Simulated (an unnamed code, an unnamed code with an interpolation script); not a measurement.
An input for the unnamed code (NaTaO3 (P4/mbm)):

```yaml
crystal:
  lattice:
    - [5.5503, 0.0, 0.0]
    - [0.0, 5.5503, 0.0]
    - [0.0, 0.0, 3.9335]
  atoms:
    - { symbol: Na, position: [0.0, 0.5, 0.5] }
    - { symbol: Na, position: [0.5, 0.0, 0.5] }
    - { symbol: Ta, position: [0.0, 0.0, 0.0] }
    - { symbol: Ta, position: [0.5, 0.5, 0.0] }
    - { symbol: O, position: [0.0, 0.0, 0.5] }
    - { symbol: O, position: [0.5, 0.5, 0.5] }
    - { symbol: O, position: [0.2741, 0.7741, 0.0] }
    - { symbol: O, position: [0.2259, 0.2741, 0.0] }
    - { symbol: O, position: [0.7259, 0.2259, 0.0] }
    - { symbol: O, position: [0.7741, 0.7259, 0.0] }
kpoints:
  mp_grid: { grid: [4, 4, 4] }
  band_path:
    path:
      - [[0.0, 0.0, 0.0], [0.0, 0.5, 0.0], [0.5, 0.5, 0.0], [0.0, 0.0, 0.0], [0.0, 0.0, 0.5], [0.0, 0.5, 0.5], [0.5, 0.5, 0.5], [0.0, 0.0, 0.5]]
      - [[0.0, 0.5, 0.0], [0.0, 0.5, 0.5]]
      - [[0.5, 0.5, 0.0], [0.5, 0.5, 0.5]]
    npoints: 10
hamiltonian:
  xc: hse06
  pseudopotentials: { kind: paw, paw: { folder: soft_1 } }
scf:
  occupations: { method: fixed }
  n_extra_bands: 7
output:
  eigenvalues: true
  write_density: true
  write_potential: true
  elf: true
  volumetric_format: npy
```

```sh
dft run input.yaml --threads 2 --pin off --max-ram 92160MiB --backend cuda --events-out ev --progress --plain --runs-dir out --devices 1 --max-vram 13GiB
```

Q: How long will it take on 1 × NVIDIA H100 80GB HBM3 (shared by 6 runs) with 2 threads of AMD EPYC 7R13 (Zen 3), shared host, and how much memory?

It took 3.7 min; on shared hardware allow 1.9 min to 7.5 min. Peak host memory was 1.5 GiB. The sizes that set the cost: 2393 plane waves a state, 18 irreducible k points and 16 SCF cycles.

Exact exchange couples every pair of k points and filled bands, so it costs far more than a semilocal run.

[Paths, hosts, dates, memory and timing lines, banners, echoed tables and standing remarks are left out of the program output.]

[Logs are printed without paths, hosts, clocks, repeated set-up lines and the standing remarks that a program may print on its own settings, such as how far it seeks lower states.]

[Runs of the session that timed out or met a known fault of the program may be left out.]

[Hosts, paths, dates, database ids (printed as entryN), source tags and the programs' standing remarks are cut or masked in the printed files.]
